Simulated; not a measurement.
# Ge (Fd-3m, 2 atoms in the cell): free strain along [010] against strain, fitted and tested on a withheld row

System: Ge (Fd-3m, 2 atoms in the cell), 2 Ge in the cell. From the study “Ge (Fd-3m, 2 atoms in the cell) under uniaxial strain along [001]”.

Method: DFT PBEsol, scalar-relativistic, plane waves, PAW; PAW set soft_1. Settings shared by all rows: cutoff 420 eV, Gaussian occupations. At strain (%) -4, 2, 3 and 4 the gap on the mesh is under 0.05 eV, where mesh and smearing no longer suit, so these members are left out. The PAW files were made for PBE; the program adapts parts of them to the functional of the run, but their partial waves stay those of PBE, an approximation that was not tested in this session. Only the zone centre was solved, so an instability at another wavevector cannot show here. The k mesh is shifted off Γ, so the gap on the mesh misses a band edge that lies there.

Stress is positive in compression; energies are extrapolated to zero smearing, and E0 is that at rest; members with a gap under 0.05 eV are left out; the edges not held and the atoms are relaxed in each cell; all runs use 12×12×12 k points and Gaussian smearing of 0.015 eV.

Computed values, one withheld:

| strain (%) | free strain along [010] (%) |
| --- | --- |
| -3 | 0.885 |
| -2 | ? |
| -1 | 0.280 |
| 0 | 0.000 |
| 1 | -0.268 |

Fit the rows given and predict the free strain along [010] at strain = -2 %.

**Law.** A free edge answers a strain in proportion at first, so a parabola holds the ratio and its change. In symbols, y = c0 + c1 x + c2 x², both in %, with free strain along [010] in %.

**Fit.** Least squares on 4 rows gives c0 = -6.5455e-4, c1 = -0.27412 and c2 = 0.0070227.

| strain (%) | computed | fit | computed − fit |
| --- | --- | --- | --- |
| -3 | 0.885 | 0.8849 | 0.0001 |
| -1 | 0.280 | 0.2805 | -0.0005 |
| 0 | 0.000 | -0.0007 | 0.0007 |
| 1 | -0.268 | -0.2678 | -0.0002 |

At zero strain the ratio is −c1 = 0.274, the Poisson ratio for this pair of directions.

**Prediction.** At strain = -2 % the law predicts 0.5757 %. The computed value is 0.575 %, within one unit of its last digit of the prediction. The row lies between fitted rows, so this is an interpolation.

Wall times in the study that this comes from, which may hold more runs than are used here (PBEsol, Ge, 2 atoms, cutoff 420 eV), all on 4 threads of Arm Neoverse V2, shared host:

| run | k-mesh | runs | wall time |
| --- | --- | --- | --- |
| cell relaxation | 14×14×14 | 1 | 4.3 s |
| cell relaxation | 12×12×12 | 5 | 5.4 to 18 s each |
| DFPT phonons | 12×12×12 | 5 | 16 to 49 s each |

[Hosts, paths, dates, database ids (printed as entryN), source tags and the programs' standing remarks are cut or masked in the printed files.]
